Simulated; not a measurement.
# Charge state +1 of La_Mg in MgF2 (P4_2/mnm)

Aim: the structure, spin and electronic states of La_Mg in MgF2 (P4_2/mnm) with charge +1. The model is a cell of 72 host atoms with 1 Mg taken out and 1 La put in.

Main program and level: unnamed code; plane-wave PAW DFT, PBEsol; relaxation and single points of a defect supercell at fixed charge in a uniform background.

### Step 1. The starting structure

The cell holds 72 atoms: 23 Mg, 48 F and 1 La. Cell: a = 9.279 Å, b = 9.279 Å, c = 9.191 Å, α = 90.0°, β = 90.0°, γ = 90.0°. It derives from MgF2 (space group P4_2/mnm). Nearest the centre at fractional (0.500, 0.500, 0.667): La68 at 0.00 Å, F15 at 1.99 Å, F71 at 1.99 Å, F28 at 2.00 Å, F54 at 2.00 Å, F34 at 2.00 Å, F48 at 2.00 Å, Mg62 at 3.06 Å. The cell carries charge +1.

Coordinates:

```xyz
72
Lattice="9.2787 0.0000 0.0000 0.0000 9.2787 0.0000 0.0000 0.0000 9.1909" Properties=species:S:1:pos:R:3 pbc="T T T"
Mg    2.3197    2.3197    1.5318
Mg    0.0000    0.0000    0.0000
F     3.2315    3.2315    0.0000
F     3.7276    0.9118    1.5318
F     1.4079    1.4079    0.0000
F     0.9118    3.7276    1.5318
Mg    2.3197    2.3197    4.5955
Mg    0.0000    0.0000    3.0636
F     3.2315    3.2315    3.0636
F     3.7276    0.9118    4.5955
F     1.4079    1.4079    3.0636
F     0.9118    3.7276    4.5955
Mg    2.3197    2.3197    7.6591
Mg    0.0000    0.0000    6.1273
F     3.2315    3.2315    6.1273
F     3.7276    0.9118    7.6591
F     1.4079    1.4079    6.1273
F     0.9118    3.7276    7.6591
Mg    2.3197    6.9591    1.5318
Mg    0.0000    4.6394    0.0000
F     3.2315    7.8709    0.0000
F     3.7276    5.5512    1.5318
F     1.4079    6.0472    0.0000
F     0.9118    8.3669    1.5318
Mg    2.3197    6.9591    4.5955
Mg    0.0000    4.6394    3.0636
F     3.2315    7.8709    3.0636
F     3.7276    5.5512    4.5955
F     1.4079    6.0472    3.0636
F     0.9118    8.3669    4.5955
Mg    2.3197    6.9591    7.6591
Mg    0.0000    4.6394    6.1273
F     3.2315    7.8709    6.1273
F     3.7276    5.5512    7.6591
F     1.4079    6.0472    6.1273
F     0.9118    8.3669    7.6591
Mg    6.9591    2.3197    1.5318
Mg    4.6394    0.0000    0.0000
F     7.8709    3.2315    0.0000
F     8.3669    0.9118    1.5318
F     6.0472    1.4079    0.0000
F     5.5512    3.7276    1.5318
Mg    6.9591    2.3197    4.5955
Mg    4.6394    0.0000    3.0636
F     7.8709    3.2315    3.0636
F     8.3669    0.9118    4.5955
F     6.0472    1.4079    3.0636
F     5.5512    3.7276    4.5955
Mg    6.9591    2.3197    7.6591
Mg    4.6394    0.0000    6.1273
F     7.8709    3.2315    6.1273
F     8.3669    0.9118    7.6591
F     6.0472    1.4079    6.1273
F     5.5512    3.7276    7.6591
Mg    6.9591    6.9591    1.5318
Mg    4.6394    4.6394    0.0000
F     7.8709    7.8709    0.0000
F     8.3669    5.5512    1.5318
F     6.0472    6.0472    0.0000
F     5.5512    8.3669    1.5318
Mg    6.9591    6.9591    4.5955
Mg    4.6394    4.6394    3.0636
F     7.8709    7.8709    3.0636
F     8.3669    5.5512    4.5955
F     6.0472    6.0472    3.0636
F     5.5512    8.3669    4.5955
Mg    6.9591    6.9591    7.6591
La    4.6394    4.6394    6.1273
F     7.8709    7.8709    6.1273
F     8.3669    5.5512    7.6591
F     6.0472    6.0472    6.1273
F     5.5512    8.3669    7.6591
```

The host's dielectric constants go in as inputs: (2.03, 2.03, 2.06) for the electrons alone, (5.73, 5.73, 4.84) with the ions, from a response run on this crystal (DFPT, PBEsol) at that run's own cell.

The cell's shortest repeat is 9.2 Å.

### Step 2. Relaxing the atoms, PBEsol

Random displacements of about 0.05 Å break the site symmetry at the start, so that the relaxation can reach a distorted minimum if there is one. Forces are taken at one point at (¼, ¼, ¼). The cell holds 1 electron fewer than the neutral one, with a uniform background that keeps it neutral on the whole.

qp1.relax/input.yaml reads:

```yaml
crystal:
  lattice:
    - [4.63936861, 0.0, 0.0]
    - [0.0, 4.63936861, 0.0]
    - [0.0, 0.0, 3.06364118]
  atoms:
    - { symbol: Mg, position: [0.5, 0.5, 0.5] }
    - { symbol: Mg, position: [0.0, 0.0, 0.0] }
    - { symbol: F, position: [0.69653738, 0.69653738, 0.0] }
    - { symbol: F, position: [0.80346262, 0.19653738, 0.5] }
    - { symbol: F, position: [0.30346262, 0.30346262, 0.0] }
    - { symbol: F, position: [0.19653738, 0.80346262, 0.5] }
  supercell: [2, 2, 3]
  defects: [{ substitution: { at: 67, symbol: La } }]
total_charge: 1
basis:
  ecutwfc: 420
  xc_grid: 2
hamiltonian:
  xc: pbesol
  pseudopotentials: { kind: paw, paw: { folder: soft_1 }, xc_functional: pbe }
kpoints:
  mp_grid: { grid: [1, 1, 1], shift: [0.25, 0.25, 0.25] }
scf:
  occupations: { method: fixed }
  max_iter: 80
output:
  forces: true
  charged_corrections: { epsilon: [2.03, 2.03, 2.06], static_epsilon: [5.73, 5.73, 4.84] }
relax:
  f_tol: 0.02
  max_steps: 80
  random_displacement: { amplitude: 0.05, seed: 1278 }
checkpoint:
  write: "../qp1.relax.run"
  compress: false
  write_wavefunctions: true
  write_every: 100000
```

On the command line:

```
> dft run input.yaml --threads 4 --pin off --max-ram 7536MiB --backend cpu --events-out ev --progress --plain --runs-dir out
```

Numbers of over 12 decimals in the logs are rounded to 6 here.

What it wrote:

```text
[... repeated set-up lines and file paths are left out, and long positions are rounded to six places ...]
Engine: dft, aarch64-unknown-linux-gnu
Pseudopotentials: kind: paw
Pseudopotential: Mg, paw, valence charge 10, recommended cutoff 420 eV (normal), soft_1/Mg.paw
Pseudopotential: F, paw, valence charge 7, recommended cutoff 420 eV (normal), soft_1/F.paw
Pseudopotential: La, paw, valence charge 11, recommended cutoff 420 eV (normal), soft_1/La.paw
Functional definition: PBEsol
  exchange = pbesol_x
  correlation = pbesol_c
Crystal: 72 atoms, lattice volume = 791.292 Å³
Basis set: ecut = 420 eV, 15483 PW (Γ), exchange–correlation on 128×128×128 points (8 copies of the dense FFT grid, shifted against one another)
Bands: 360, of which v1, the nominal top of the filled ones, is band 288 counted from 1 (287 counted from 0)
Symmetry: 1 space group operations
k-points: 1
Non-local potential: Mg, projectors of the file, l = 0: 3, l = 1: 2, l = 2: 1
Non-local potential: F, projectors of the file, l = 0: 2, l = 1: 2, l = 2: 1
Non-local potential: La, projectors of the file, l = 0: 3, l = 1: 2, l = 2: 2, l = 3: 3
PAW form: soft (Blöchl's): semilocal exchange-correlation on the pseudo side does not see the compensation charge
PAW frozen core: Mg, regenerated for the run's functional, and the local potential with it (the file was generated under x = pbe(κ = 0.804, μ = 0.219515), c = pbe(β = 0.066725))
PAW frozen core: F, regenerated for the run's functional, and the local potential with it (the file was generated under x = pbe(κ = 0.804, μ = 0.219515), c = pbe(β = 0.066725))
PAW frozen core: La, regenerated for the run's functional, and the local potential with it (the file was generated under x = pbe(κ = 0.804, μ = 0.219515), c = pbe(β = 0.066725))
PAW one-centre angular grid: Mg, 110 points (default); XC on 64 Gauss nodes
PAW one-centre angular grid: F, 110 points (default); XC on 64 Gauss nodes
PAW one-centre angular grid: La, 590 points (default); XC on 64 Gauss nodes
Initial density: superposition of atomic densities (chi_scale 0.1, normalization cell, long waves kept (reshape's long-wave potential 0.16 eV rms))
Initial wavefunctions: pseudopotential atomic-orbital guess
Functional: x = pbesol(κ = 0.804, μ = 0.123457), c = pbesol(β = 0.046)
SCF iter   1: F=—  HF=-88711.044654 eV  |F-HF|=—  |Δ(HF+E_count)|=         —  Δρ=1.22e-1  dr2=9.89e1  ethr=3.10e-3  ⟨swp⟩=4.0  Hψ=1055  notcnv=0  defer=68
preconditioner: auto → Resta (q_TF=auto, 2.588 Å⁻¹)  ε∞=3.3  [insulator: Δε(μ)=0.670 eV  Ē_g=17.156 eV  n_scr=250 (ndim 8)  ℏωp=26.1 eV  f_vac=0.002  ε∞_Penn≈3.3]
SCF iter   2: F=—  HF=-88685.090003 eV  |F-HF|=—  |Δ(HF+E_count)|=    2.60e1  Δρ=5.35e-2  dr2=1.85e1  ethr=3.10e-3  ⟨swp⟩=3.0  Hψ=657  notcnv=0  defer=68
SCF iter   3: F=—  HF=-88681.672089 eV  |F-HF|=—  |Δ(HF+E_count)|=    3.42e0  Δρ=2.39e-2  dr2=4.84e0  ethr=3.10e-3  ⟨swp⟩=2.0  Hψ=583  notcnv=0  defer=68
SCF iter   4: F=—  HF=-88680.625992 eV  |F-HF|=—  |Δ(HF+E_count)|=    1.05e0  Δρ=8.38e-3  dr2=4.57e-1  ethr=8.41e-4  ⟨swp⟩=2.0  Hψ=533  notcnv=0  defer=68
SCF iter   5: F=—  HF=-88680.549550 eV  |F-HF|=—  |Δ(HF+E_count)|=   7.64e-2  Δρ=2.93e-3  dr2=5.34e-2  ethr=7.93e-5  ⟨swp⟩=3.0  Hψ=497  notcnv=0  defer=69
SCF iter   6: F=—  HF=-88680.560458 eV  |F-HF|=—  |Δ(HF+E_count)|=   1.09e-2  Δρ=1.35e-3  dr2=8.26e-3  ethr=9.27e-6  ⟨swp⟩=2.0  Hψ=582  notcnv=0  defer=70
SCF iter   7: F=—  HF=-88680.564807 eV  |F-HF|=—  |Δ(HF+E_count)|=   4.35e-3  Δρ=2.68e-4  dr2=5.95e-4  ethr=1.43e-6  ⟨swp⟩=2.0  Hψ=514  notcnv=0  defer=70
SCF iter   8: F=—  HF=-88680.565499 eV  |F-HF|=—  |Δ(HF+E_count)|=   6.93e-4  Δρ=9.34e-5  dr2=4.88e-5  ethr=1.03e-7  ⟨swp⟩=2.0  Hψ=484  notcnv=0  defer=70
SCF iter   9: F=—  HF=-88680.565538 eV  |F-HF|=—  |Δ(HF+E_count)|=   3.89e-5  Δρ=6.15e-5  dr2=1.69e-5  ethr=1.74e-9  ⟨swp⟩=5.0  Hψ=1137  notcnv=0
SCF iter  10: F=-88680.565538 eV  HF=-88680.565537 eV  |F-HF|=6.10e-7  |Δ(HF+E_count)|=   9.84e-7  Δρ=8.57e-6  dr2=4.61e-7  ethr=1.74e-9  ⟨swp⟩=4.0  Hψ=1069  notcnv=0
SCF 1 converged in 10 iterations: F = -88680.565538 eV  dr2 = 4.61e-7
  greatest PAW one-centre occupation: 1.000 electrons in one spin orbital (limit 2), on the Mg atom at site 24 (counted from 0), in its partial waves of l = 0
relax step   1: F+E_penalty+E_count = -88680.56553793 eV  Δ(F+E_penalty+E_count) = +0.000e0 eV  max|allowed force component| = 7.326e0 eV/Å  Δτ_max = 0.0000 Å  (10 SCF iters, dr2 threshold 1.00e-5 eV, accepted)
[... the SCF cycles and remarks between the steps are left out from here to the last step ...]
relax step   2: F+E_penalty+E_count = -88685.90741765 eV  Δ(F+E_penalty+E_count) = -5.342e0 eV  max|allowed force component| = 1.875e0 eV/Å  Δτ_max = 0.1979 Å  (6 SCF iters, dr2 threshold 1.00e-4 eV, accepted)
relax step   3: F+E_penalty+E_count = -88686.87911986 eV  Δ(F+E_penalty+E_count) = -9.717e-1 eV  max|allowed force component| = 2.546e0 eV/Å  Δτ_max = 0.2000 Å  (6 SCF iters, dr2 threshold 1.00e-4 eV, accepted)
relax step   4: F+E_penalty+E_count = -88687.22800750 eV  Δ(F+E_penalty+E_count) = -3.489e-1 eV  max|allowed force component| = 1.092e-1 eV/Å  Δτ_max = 0.1280 Å  (5 SCF iters, dr2 threshold 1.00e-4 eV, accepted)
relax step   5: F+E_penalty+E_count = -88687.23818634 eV  Δ(F+E_penalty+E_count) = -1.018e-2 eV  max|allowed force component| = 3.129e-2 eV/Å  Δτ_max = 0.0112 Å  (5 SCF iters, dr2 threshold 7.45e-7 eV, accepted)
relax step   6: F+E_penalty+E_count = -88687.24091963 eV  Δ(F+E_penalty+E_count) = -2.733e-3 eV  max|allowed force component| = 4.494e-2 eV/Å  Δτ_max = 0.0477 Å  (7 SCF iters, accepted)
relax step   7: F+E_penalty+E_count = -88687.26317194 eV  Δ(F+E_penalty+E_count) = -2.225e-2 eV  max|allowed force component| = 1.511e-1 eV/Å  Δτ_max = 0.2000 Å  (8 SCF iters, accepted)
relax step   8: F+E_penalty+E_count = -88687.25755865 eV  Δ(F+E_penalty+E_count) = +5.613e-3 eV  max|allowed force component| = 3.418e-1 eV/Å  Δτ_max = 0.1955 Å  (6 SCF iters, dr2 threshold 2.28e-5 eV, rejected (line search))
relax step   9: F+E_penalty+E_count = -88687.30212845 eV  Δ(F+E_penalty+E_count) = -3.896e-2 eV  max|allowed force component| = 6.183e-2 eV/Å  Δτ_max = 0.0978 Å  (8 SCF iters, accepted)
relax step  10: F+E_penalty+E_count = -88687.31223119 eV  Δ(F+E_penalty+E_count) = -1.010e-2 eV  max|allowed force component| = 5.597e-3 eV/Å  Δτ_max = 0.0534 Å  (7 SCF iters, dr2 threshold 6.40e-7 eV, accepted)
iter 1 solved again at ethr=8.70e-12 eV; its pass at ethr=3.10e-3 eV (dr2=5.01e-8 eV) is discarded
SCF iter   1: F=—  HF=-88687.312104 eV  |F-HF|=—  |Δ(HF+E_count)|=         —  Δρ=3.41e-6  dr2=5.12e-8  ethr=8.70e-12  ⟨swp⟩=2.0  Hψ=1069  notcnv=0  defer=65
SCF iter   2: F=—  HF=-88687.312231 eV  |F-HF|=—  |Δ(HF+E_count)|=   1.28e-4  Δρ=1.72e-6  dr2=1.86e-8  ethr=8.70e-12  ⟨swp⟩=4.0  Hψ=1225  notcnv=0
SCF iter   3: F=-88687.312231 eV  HF=-88687.312231 eV  |F-HF|=4.10e-9  |Δ(HF+E_count)|=   8.21e-9  Δρ=9.00e-7  dr2=6.71e-9  ethr=3.22e-12  ⟨swp⟩=2.0  Hψ=872  notcnv=0
SCF 11 converged in 3 iterations: F = -88687.312231 eV  dr2 = 6.71e-9
relax step  11: F+E_penalty+E_count = -88687.31223120 eV  Δ(F+E_penalty+E_count) = -9.066e-9 eV  max|allowed force component| = 5.560e-3 eV/Å  Δτ_max = 0.0000 Å  (3 SCF iters, accepted)
NSCF: frozen V_eff on 1 k-points
the band table was solved once a step of the walk had ended and its energy, with any forces and stress, was formed, with the checks that follow a solve (1479 applications of the Hamiltonian). They found nothing against the state; [...]
SCF converged after 3 iterations
Free energy (F): -88687.312231 eV
Harris-Foulkes:  -88687.312231 eV  (|F-HF|=4.10e-9)
Internal energy: -88687.312231 eV  (E = F + TS)
E sigma→0 (E₀):  -88687.312231 eV
Fermi energy:    2.607568 eV
--- Per-component energies (eV) ---
  E_band       = -9412.576408
  E_kinetic    = 11366.285614
  E_local      = -64981.325515  (includes V_loc(G=0)·N_el)
  E_nonlocal   = 8780.392151
  E_hartree    = 22816.832401
  E_xc         = -4419.971541
  E_vxc        = -5670.429700  (∫ρ·V_xc dr)
  E_paw        = -21512.395253  (= ΣΔE_a)
  E_vpaw       = -4541.194113  (= ΣTr[D̂ρ^β])
  E_aug_tail   = 0.029100  (compensation charges beyond the density's cutoff)
  E_ewald      = -40740.719305
  E_core_change = 3.560117  (= ΣΔE_core)
  E_smearing   = -0.000000  (= −TS)
  E_closure    = -0.000000  (closes the sum)
  E_deformation_potential = 13.399421  (in the stress; not in F)
  Σ components = -88687.312231   (vs F -88687.312231, Δ=0.00e0)
--- Forces (eV/Å), atoms counted from 1 ---
  atom   1  Mg    -0.00028978    -0.00116823     0.00003744
  atom   2  Mg    -0.00030099     0.00009917    -0.00087986
  [... 12 atoms left out ...]
  atom  15  F      0.00243303     0.00111428    -0.00009416
  [... 12 atoms left out ...]
  atom  28  F     -0.00058002    -0.00025377    -0.00076499
  [... 5 atoms left out ...]
  atom  34  F     -0.00038451    -0.00023422     0.00066759
  atom  35  F      0.00227302     0.00044285    -0.00006689
  [... 12 atoms left out ...]
  atom  48  F     -0.00211931     0.00191762     0.00340671
  [... 5 atoms left out ...]
  atom  54  F     -0.00233472     0.00197314    -0.00320779
  [... 1 atom left out ...]
  atom  56  Mg     0.00023343    -0.00047961    -0.00228054
  [... 5 atoms left out ...]
  atom  62  Mg     0.00031431    -0.00044191     0.00232780
  [... 5 atoms left out ...]
  atom  68  La    -0.00402752     0.00556106     0.00041645
  [... 2 atoms left out ...]
  atom  71  F     -0.00026802    -0.00305555    -0.00016111
  [... 1 atom left out ...]
  max |Σ_I F_I| component: 8.48e-5 eV/Å
--- Charged-cell corrections in eV (Makov–Payne, q = +1.000 e, ε = [5.730, 5.730, 4.840]) ---
  F (periodic)     = -88687.312231  (uncorrected; the corrections below are reported, never added to it)
  E_corr1          = +0.406973  (monopole, q²α_M/2ε̄L, of the cell on which ε is isotropic)
  F Makov-Payne    = -88686.905258  (F + E_corr1; no measured alignment; for a localised charge, not one spread in a band: unchecked)
  no potential alignment in this run, which stands beside a crystal: run the host's input off dft write-host-input, and read the two finished runs by dft place-levels (neither reads a slab, a wire or a sheet, whose cell leaves a vacuum)
--- Band table (eV) ---
  k-point 0: bands = ["-68.0040", "-68.0034", "-67.8258", "-67.8248", [... 352 left out ...] "17.7956", "17.8664", "18.0054", "18.0253"]
--- Relaxed structure (11 steps of the walk, 10 accepted, 0 SCFs on fresh bases) ---
  F+E_penalty+E_count = -88687.31223120 eV   max|allowed force component| = 5.560e-3 eV/Å
  atoms:
    - { symbol: Mg, position: [0.252479, 0.249253, 0.166566] }
    - { symbol: Mg, position: [-0.001415, 0.000604, 0.002548] }
    [... 12 atoms left out ...]
    - { symbol: F, position: [0.340275, 0.324084, 0.666571] }
    [... 12 atoms left out ...]
    - { symbol: F, position: [0.387360, 0.612258, 0.453017] }
    [... 5 atoms left out ...]
    - { symbol: F, position: [0.387387, 0.612280, 0.880114] }
    - { symbol: F, position: [0.175635, 0.636776, 0.666573] }
    [... 12 atoms left out ...]
    - { symbol: F, position: [0.597963, 0.401275, 0.488831] }
    [... 5 atoms left out ...]
    - { symbol: F, position: [0.597980, 0.401288, 0.844301] }
    [... 1 atom left out ...]
    - { symbol: Mg, position: [0.504149, 0.495145, 0.012228] }
    [... 5 atoms left out ...]
    - { symbol: Mg, position: [0.504140, 0.495138, 0.320906] }
    [... 5 atoms left out ...]
    - { symbol: La, position: [0.468988, 0.529923, 0.666564] }
    [... 2 atoms left out ...]
    - { symbol: F, position: [0.674789, 0.658900, 0.666581] }
    [... 1 atom left out ...]
```

It took 2.5 min on 4 threads of Arm Neoverse V1, shared host; peak memory 1.8 GiB; 9.5 min of CPU time.

The steps of the relaxation:

```tsv
step	energy less that of the first step (eV)	largest force component (eV/Å)
1	0.0000	7.3264
2	-5.3419	1.8755
3	-6.3136	2.5463
4	-6.6625	0.1092
5	-6.6726	0.0313
6	-6.6754	0.0449
7	-6.6976	0.1511
8	-6.6920	0.3418
9	-6.7366	0.0618
10	-6.7467	0.0056
11	-6.7467	0.0056
```

Relaxation step 8 was tried and not accepted.

The atoms that moved most (Å, from the sites as typed, ahead of the random displacement, the mean shift of all atoms taken out):

```tsv
atom	dx	dy	dz	length
F28	-0.132	0.135	-0.431	0.470
F34	-0.131	0.135	0.431	0.470
La68	-0.286	0.283	0.000	0.402
F35	0.224	-0.133	0.000	0.260
F33	0.131	-0.220	0.000	0.256
F15	-0.072	-0.219	0.000	0.231
F71	0.216	0.072	0.000	0.227
Mg25	-0.103	0.104	-0.082	0.167
```

The largest force component ends at 0.0056 eV/Å, within the tolerance of 0.02 eV/Å. The energy fell by 6.75 eV, counted from the randomly displaced start.

Neighbours of La68 at the end:

```tsv
atom	distance (Å)
F28	2.238
F34	2.238
F15	2.253
F71	2.254
F48	2.351
F54	2.351
F35	2.897
F33	2.902
```

[end of part 1 of 2]

[Logs are printed without paths, hosts, clocks, repeated set-up lines and the standing remarks that a program may print on its own settings, such as how far it seeks lower states.]

[Hosts, paths, dates, database ids (printed as entryN), source tags and the programs' standing remarks are cut or masked in the printed files.]

[A defect's name tells the site on which it was built; relaxed atoms can leave that site.]

[For some hosts the program warned that the k-mesh of the response run may be too coarse for force constants and the static dielectric constant; such warnings are not shown here.]
